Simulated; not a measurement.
## InO (P-6m2): from the cell to its phonons

Task: relax InO (P-6m2), then find its harmonic phonons.

Method: DFT r2SCAN, scalar-relativistic, plane waves, PAW.

Report form: the programs' logs are mostly left out.

**1. The starting structure**

Symmetry: P-6m2, No. 187, hexagonal system. Conventional cell: a = 3.454 Å, b = 3.454 Å, c = 15.877 Å, α = 90.00°, β = 90.00°, γ = 120.00°. Nearest to In lie 3 O at 2.15 Å. O has 3 In at 2.15 Å nearest. Farther neighbours and most contacts between anions are not listed.

Coordinates:

```cif
data_structure
_symmetry_space_group_name_H-M 'P 1'
_symmetry_Int_Tables_number 1
_cell_length_a 3.4536
_cell_length_b 3.4536
_cell_length_c 15.8771
_cell_angle_alpha 90.000
_cell_angle_beta 90.000
_cell_angle_gamma 120.000
_cell_volume 164.00
loop_
_atom_site_label
_atom_site_type_symbol
_atom_site_fract_x
_atom_site_fract_y
_atom_site_fract_z
_atom_site_occupancy
In1 In 0.66667 0.33333 0.59002 1
In2 In 0.66667 0.33333 0.40998 1
O3 O 0.00000 0.00000 0.63987 1
O4 O 0.00000 0.00000 0.36013 1
```

**2. Bringing the structure to rest**

Harmonic phonons are second derivatives at a point where the forces vanish, and they are wanted at zero stress, so atoms and cell are relaxed first.

File input.yaml:

```yaml
crystal:
  lattice:
    - [3.4536138013, 0.0, 0.0]
    - [-1.7268069007, 2.9909172868, 0.0]
    - [0.0, 0.0, 15.8771]
  atoms:
    - { symbol: In, position: [0.66666667, 0.33333333, 0.590021] }
    - { symbol: In, position: [0.66666667, 0.33333333, 0.409979] }
    - { symbol: O, position: [0.0, 0.0, 0.639867] }
    - { symbol: O, position: [0.0, 0.0, 0.360133] }
kpoints:
  mp_grid: { grid: [9, 9, 2] }
hamiltonian:
  xc: r2scan
scf:
  occupations: { method: gaussian, width: 0.02 }
output:
  forces: true
  stress: true
  eigenvalues: true
  write_density: true
  write_potential: true
  elf: true
  volumetric_format: npy
relax:
  adjacent_minimum: "off"
  f_tol: 0.005
  max_steps: 80
  cell: { stress_tol: 0.05 }
```

Command:

```bash
$ dft run input.yaml --threads 4 --pin off --max-ram 7168MiB --backend cpu --events-out ev --progress --plain --runs-dir out
```

The job ended after 56 s (4 threads of Arm Neoverse N1, shared host; peak memory 0.76 GiB).

Step by step:

| step | energy less that of the first step (eV) | largest force component (eV/Å) | pressure (GPa) | volume (Å³) |
| --- | --- | --- | --- | --- |
| 1 | 0.0000 | 0.4065 | -1.74 | 164.00 |
| 2 | 0.0031 | 0.6926 | 0.61 | 159.97 |
| 3 | -0.0384 | 0.0271 | -0.17 | 159.95 |
| 4 | -0.0387 | 0.0012 | 0.01 | 159.41 |
| 5* | -0.0381 | 0.0013 | 0.02 | 159.41 |

Relaxation steps marked * repeat the geometry before them on a plane-wave basis chosen anew for their cell, so energy and pressure can jump there. Relaxation step 2 was tried and not accepted.

The run keeps the 12 symmetry operations that it works with, so distortions that break them were not tested.

| conventional cell, symmetrised | before | after | change |
| --- | --- | --- | --- |
| a (Å) | 3.454 | 3.409 | -1.3 % |
| b (Å) | 3.454 | 3.409 | -1.3 % |

The atoms that moved most (Å, along periodic axes as changes of fractional coordinates times the final cell, across vacuum about the mean position):

| atom | dx | dy | dz | length |
| --- | --- | --- | --- | --- |
| O3 | 0.000 | 0.000 | -0.033 | 0.033 |
| O4 | 0.000 | 0.000 | 0.033 | 0.033 |
| In2 | 0.000 | 0.000 | 0.015 | 0.015 |
| In1 | 0.000 | 0.000 | -0.015 | 0.015 |

Final coordinates:

```cif
data_structure
_symmetry_space_group_name_H-M 'P 1'
_symmetry_Int_Tables_number 1
_cell_length_a 3.4088
_cell_length_b 3.4088
_cell_length_c 15.8414
_cell_angle_alpha 90.000
_cell_angle_beta 90.000
_cell_angle_gamma 120.000
_cell_volume 159.41
loop_
_atom_site_label
_atom_site_type_symbol
_atom_site_fract_x
_atom_site_fract_y
_atom_site_fract_z
_atom_site_occupancy
In1 In 0.66667 0.33333 0.58926 1
In2 In 0.66667 0.33333 0.41074 1
O3 O 0.00000 0.00000 0.63808 1
O4 O 0.00000 0.00000 0.36192 1
```

This step gave:

* pressure: 0.01560 GPa
* gap on the k-mesh: 0.7165 eV
* volume per atom: 39.85 Å³
* direct gap on mesh: 1.580 eV

ELF in the ca plane at fractional y = 0.333, with atoms of In within 0.2 Å of it. It is the smooth field of the valence electrons, not physical close to the nuclei.

Values, 5 rows by 16 columns, each cell a mean:
```
0.00 0.00 0.00 0.00 0.02 0.13 0.16 0.31 0.39 0.17 0.14 0.04 0.00 0.00 0.00 0.00
0.00 0.00 0.00 0.00 0.01 0.15 0.03 0.23 0.34 0.02 0.17 0.02 0.00 0.00 0.00 0.00
0.00 0.00 0.00 0.00 0.02 0.12 0.16 0.31 0.39 0.16 0.14 0.04 0.00 0.00 0.00 0.00
0.00 0.00 0.00 0.01 0.11 0.40 0.24 0.18 0.21 0.20 0.41 0.16 0.01 0.00 0.00 0.00
0.00 0.00 0.00 0.01 0.11 0.42 0.25 0.17 0.19 0.20 0.43 0.17 0.01 0.00 0.00 0.00
```
Columns run along c (15.8 Å), rows up along a (3.4 Å). Atoms in or near the plane, at fractional coordinates: In at (0.59, 0.67), In at (0.41, 0.67).

Electrostatic potential energy in the ca plane at fractional y = 0.333, with atoms of In within 0.2 Å of it. With pseudopotentials it is smooth inside the atoms' cores, unlike the true potential.

Ten even steps from '0' (-41 eV) to '9' (6 eV), each cell a mean:
```
99999999999999986435788864357899999999999999
99999999999999873001488620015899999999999999
99999999999999861000278510003799999999999999
99999999999999861000378610004799999999999999
99999999999999985212688741136899999999999999
99999999999999998667899876678999999999999999
99999999999999999888999988889999999999999999
99999999999999999989999999999999999999999999
99999999999999998888899988888999999999999999
```
Columns run along c (15.8 Å; values clipped at the 3rd and 97th percentile), rows up along a (3.4 Å). Atoms in or near the plane, at fractional coordinates: In at (0.59, 0.67), In at (0.41, 0.67).

Valence density in the ca plane at fractional y = 0.333, with atoms of In within 0.2 Å of it. It is the smooth field of the valence electrons, not physical close to the nuclei.

Ten steps, logarithmic in the rise over the least value, from '0' (0 e/Å³) to '9' (11 e/Å³), each cell a mean:
```
00000000000000113444221234432100000000000000
00000000000000125787422357863100000000000000
00000000000000136998532479985200000000000000
00000000000000126898532368974100000000000000
00000000000000124665322246653100000000000000
00000000000000122332211123332100000000000000
00000000000000122221100111222210000000000000
00000000000000122211100011222210000000000000
00000000000000122222111112222110000000000000
```
Columns run along c (15.8 Å), rows up along a (3.4 Å). Atoms in or near the plane, at fractional coordinates: In at (0.59, 0.67), In at (0.41, 0.67).

In this step the volume went from 41.00 to 39.85 Å³/atom.

**3. Tight relaxation**

Phonons need a cell at rest on their own settings, so the relaxation is repeated with tight tolerances on forces and stress, using the mesh and the filling of the phonon run that follows.

File input.yaml:

```yaml
crystal:
  lattice:
    - [3.4087802776, 0.0, 0.0]
    - [-1.7043901388, 2.9520903163, 0.0]
    - [0.0, 0.0, 15.8413773552]
  atoms:
    - { symbol: In, position: [0.6666666667, 0.3333333333, 0.5892567863] }
    - { symbol: In, position: [0.6666666667, 0.3333333333, 0.4107432137] }
    - { symbol: O, position: [0.0, 0.0, 0.6380751873] }
    - { symbol: O, position: [0.0, 0.0, 0.3619248127] }
kpoints:
  mp_grid: { grid: [9, 9, 2] }
hamiltonian:
  xc: r2scan
scf:
  occupations: { method: fixed }
output:
  forces: true
  stress: true
  eigenvalues: true
relax:
  adjacent_minimum: "off"
  f_tol: 0.001
  max_steps: 60
  cell: { stress_tol: 0.01 }
```

It took 40 s on 4 threads; peak memory 0.71 GiB; 2.4 min of CPU time.

Little changed from the start: no atom moved by 0.005 Å and no cell edge by 0.1 %.

This step gave:

```
pressure           : 6.60e-4 GPa
gap on the k-mesh  : 0.7150 eV
volume per atom    : 39.87 Å³
direct gap on mesh : 1.579 eV
```

The largest force component left is 0.17 meV/Å and the pressure is 0.001 GPa, within the tolerances set. The cell now holds 39.87 Å³/atom.

**4. Linear response at the zone centre**

The zone centre is the only wavevector solved here; it holds the modes that light can see, as far as symmetry allows. The response to a homogeneous field gives the Born charges and the dielectric tensor.

File input.yaml:

```yaml
crystal:
  lattice:
    - [3.4093656006, 0.0, 0.0]
    - [-1.7046828003, 2.9525972209, 0.0]
    - [0.0, 0.0, 15.8431641941]
  atoms:
    - { symbol: In, position: [0.6666666667, 0.3333333333, 0.5892540768] }
    - { symbol: In, position: [0.6666666667, 0.3333333333, 0.4107459232] }
    - { symbol: O, position: [0.0, 0.0, 0.6380501854] }
    - { symbol: O, position: [0.0, 0.0, 0.3619498146] }
kpoints:
  mp_grid: { grid: [9, 9, 2] }
hamiltonian:
  xc: r2scan
scf:
  occupations: { method: fixed }
output:
  eigenvalues: true
phonons:
  method: dfpt
  dielectric: true
  rigid_motions: translations
```

It took 7.9 min on 4 threads; peak memory 4.5 GiB.

This step gave:

```yaml
sum_rule_residual_before_enforcement: 1.41e-4 eV/Å²
miss_of_the_charge_sum_rule: 0.002741 e
estimated_error_of_the_dielectric_tensor: 0.01239
estimated_error_of_the_born_charges: 0.01526 e
point_group: -6m2
highest_optical_mode_at_the_zone_centre_no_lo_to_term: 436.4 cm⁻¹
lowest_optical_zone_centre_mode: 43.65 cm⁻¹
mean_high_frequency_dielectric_constant: 2.627
largest_born_charge_third_of_the_trace: 1.939 e
mean_static_dielectric_constant: 3.719
top_of_the_zone_centre_spectrum_with_the_field: 532.4 cm⁻¹
```

Without the LO-TO term. Patterns of degenerate modes are one choice out of their space. Modes at Γ, with each element's share of the kinetic energy:

| mode | frequency (cm⁻¹) | symmetry | In % | O % |
| --- | --- | --- | --- | --- |
| 1 | 0.0 | acoustic | 88 | 12 |
| 2 | 0.0 | acoustic | 88 | 12 |
| 3 | 0.0 | acoustic | 88 | 12 |
| 4 | 43.6 | E'' | 89 | 11 |
| 5 | 43.6 | E'' | 89 | 11 |
| 6 | 144.7 | A1' | 86 | 14 |
| 7 | 391.3 | A2'' | 12 | 88 |
| 8 | 418.4 | A1' | 14 | 86 |
| 9 | 434.9 | E' | 12 | 88 |
| 10 | 434.9 | E' | 12 | 88 |
| 11 | 436.4 | E'' | 11 | 89 |
| 12 | 436.4 | E'' | 11 | 89 |

Displacements in mode 5 (43.6 cm⁻¹), the largest set to 1:
```
In1  0.47  1.00  0.00
In2 -0.47 -1.00  0.00
O3   0.44  0.94  0.00
O4  -0.44 -0.94  0.00
```

Displacements in mode 9 (434.9 cm⁻¹), the largest set to 1:
```
In1 -0.14  0.00  0.00
In2 -0.14  0.00  0.00
O3   1.00  0.00  0.00
O4   1.00  0.00  0.00
```

Optical modes at the zone centre, without and with the macroscopic field of the longitudinal modes; each column is sorted by frequency, so a row need not hold one and the same mode. Modes with and without the field, by row:

| rank among optical modes | no field (cm⁻¹) | q along (1, 0, 0) (cm⁻¹) | q along (0, 0, 1) (cm⁻¹) |
| --- | --- | --- | --- |
| 1 | 43.6 | 43.6 | 43.6 |
| 2 | 43.6 | 43.6 | 43.6 |
| 3 | 144.7 | 144.7 | 144.7 |
| 4 | 391.3 | 391.3 | 404 |
| 5 | 418.4 | 418.4 | 418.4 |
| 6 | 434.9 | 434.9 | 434.9 |
| 7 | 434.9 | 436.4 | 434.9 |
| 8 | 436.4 | 436.4 | 436.4 |
| 9 | 436.4 | 532.4 | 436.4 |

Born charge (rows field, columns displacement) (e), principal values of the symmetric part by kind of site:

| atom | atoms with these values | low | middle | high | mean |
| --- | --- | --- | --- | --- | --- |
| In1 | 2 | 0.59 | 2.61 | 2.61 | 1.94 |
| O3 | 2 | -2.61 | -2.61 | -0.59 | -1.94 |

In full for In1:

```
2.61 0.00 0.00
0.00 2.61 0.00
0.00 0.00 0.59
```

High-frequency dielectric tensor:

```
3.18 0.00 0.00
0.00 3.18 0.00
0.00 0.00 1.51
```

Static dielectric tensor (ions relaxed, fixed cell):

```
4.77 0.00 0.00
0.00 4.77 0.00
0.00 0.00 1.61
```

Transverse modes. Infrared lines, with heights relative to the strongest:

| position (cm⁻¹) | relative intensity |
| --- | --- |
| 44 | 0.0 |
| 145 | 0.0 |
| 391 | 2.5 |
| 418 | 0.0 |
| 435 | 100 |
| 436 | 0.0 |

Before it was imposed, the acoustic sum rule was missed by 1.4e-4 eV/Å² and the charge sum rule by 0.0027 e. Small misses are needed for a sound result but don't prove that mesh and cutoff are converged. The lowest optical mode is real, 43.6 cm⁻¹.

**5. Isotope substitution, element In, natural mass 114.818 amu**

An isotope changes the mass and not the force constants, so no new electronic calculation is needed; the shifts show which modes move this element.

The same force constants with the mass of In changed from 114.818 to 112.904 u (phonopy, no LO-TO term). Both lists are sorted by frequency; levels can cross, so a row need not hold one and the same mode. Modes under 3 cm⁻¹ are left out. Isotope shifts, by row:

| q | rank | natural mass (cm⁻¹) | changed mass (cm⁻¹) |
| --- | --- | --- | --- |
| 0 0 0 | 4 | 43.65 | 43.98 |
| 0 0 0 | 5 | 43.65 | 43.98 |
| 0 0 0 | 6 | 144.7 | 145.7 |
| 0 0 0 | 7 | 391.3 | 391.7 |
| 0 0 0 | 8 | 418.4 | 418.9 |
| 0 0 0 | 9 | 434.9 | 435.4 |
| 0 0 0 | 10 | 434.9 | 435.4 |
| 0 0 0 | 11 | 436.4 | 436.9 |
| 0 0 0 | 12 | 436.4 | 436.9 |

A mode of this element alone would shift by +0.84 %. The highest zone-centre frequency without the field goes from 436.4 to 436.9 cm⁻¹ (+0.1 %). The product of the frequency ratios over all optical modes at Γ is 1.029; the product rule, (m/m′)^(3k/2) (M′/M)^(3/2) with k = 2 such atoms and M the mass of the cell, gives 1.029.

**6. Another isotope, element O, natural mass 15.999 amu**

The same for O, from 16.00 to 18.00 u.

The same force constants with the mass of O changed from 15.999 to 17.999 u (phonopy, no LO-TO term). Both lists are sorted by frequency; levels can cross, so a row need not hold one and the same mode. Modes under 3 cm⁻¹ are left out. Isotope shifts, by row:

| q | rank | natural mass (cm⁻¹) | changed mass (cm⁻¹) |
| --- | --- | --- | --- |
| 0 0 0 | 4 | 43.65 | 43.36 |
| 0 0 0 | 5 | 43.65 | 43.36 |
| 0 0 0 | 6 | 144.7 | 143.4 |
| 0 0 0 | 7 | 391.3 | 371.7 |
| 0 0 0 | 8 | 418.4 | 398 |
| 0 0 0 | 9 | 434.9 | 413.1 |
| 0 0 0 | 10 | 434.9 | 413.1 |
| 0 0 0 | 11 | 436.4 | 414.3 |
| 0 0 0 | 12 | 436.4 | 414.3 |

A mode of this element alone would shift by -5.72 %. The highest zone-centre frequency without the field goes from 436.4 to 414.3 cm⁻¹ (-5.1 %). The product of the frequency ratios over all optical modes at Γ is 0.719; the product rule, (m/m′)^(3k/2) (M′/M)^(3/2) with k = 2 such atoms and M the mass of the cell, gives 0.718.

**7. Summary of results**

| Property | Result |
| --- | --- |
| space group after relaxation (within 0.01 Å) | P-6m2 |
| volume per atom | 39.9 Å³ |
| gap on the k-mesh | 0.715 eV |
| highest optical mode at the zone centre (no LO-TO term) | 436 cm⁻¹ |
| top of the zone-centre spectrum with the field | 532 cm⁻¹ |
| lowest optical zone-centre mode | 43.6 cm⁻¹ |
| mean high-frequency dielectric constant | 2.63 |
| mean static dielectric constant | 3.72 |
| largest Born charge (third of the trace) | 1.94 e |
| imaginary modes at Γ (the only wavevector solved) | none |

The structure is stable against zone-centre distortions, since no mode there is imaginary; runs at other wavevectors are not part of this account. Without the field, the optical modes at Γ span 44 to 436 cm⁻¹. The dispersion is not part of this account. The highest mode in this list at Γ, 436.4 cm⁻¹, is mostly motion of O (89 % of the kinetic energy). With the macroscopic field of the longitudinal modes the top of the zone-centre spectrum lies at 532 cm⁻¹, against 436 cm⁻¹ without it. Lattice motion raises the mean dielectric constant from 2.627 to 3.719. The strongest infrared line is at 435 cm⁻¹. These are harmonic frequencies at zero temperature: anharmonic shifts, linewidths and thermal expansion are left out.

[Logs are printed without paths, hosts, clocks, repeated set-up lines and the standing remarks that a program may print on its own settings, such as how far it seeks lower states.]

[Hosts, paths, dates, database ids (printed as entryN), source tags and the programs' standing remarks are cut or masked in the printed files.]
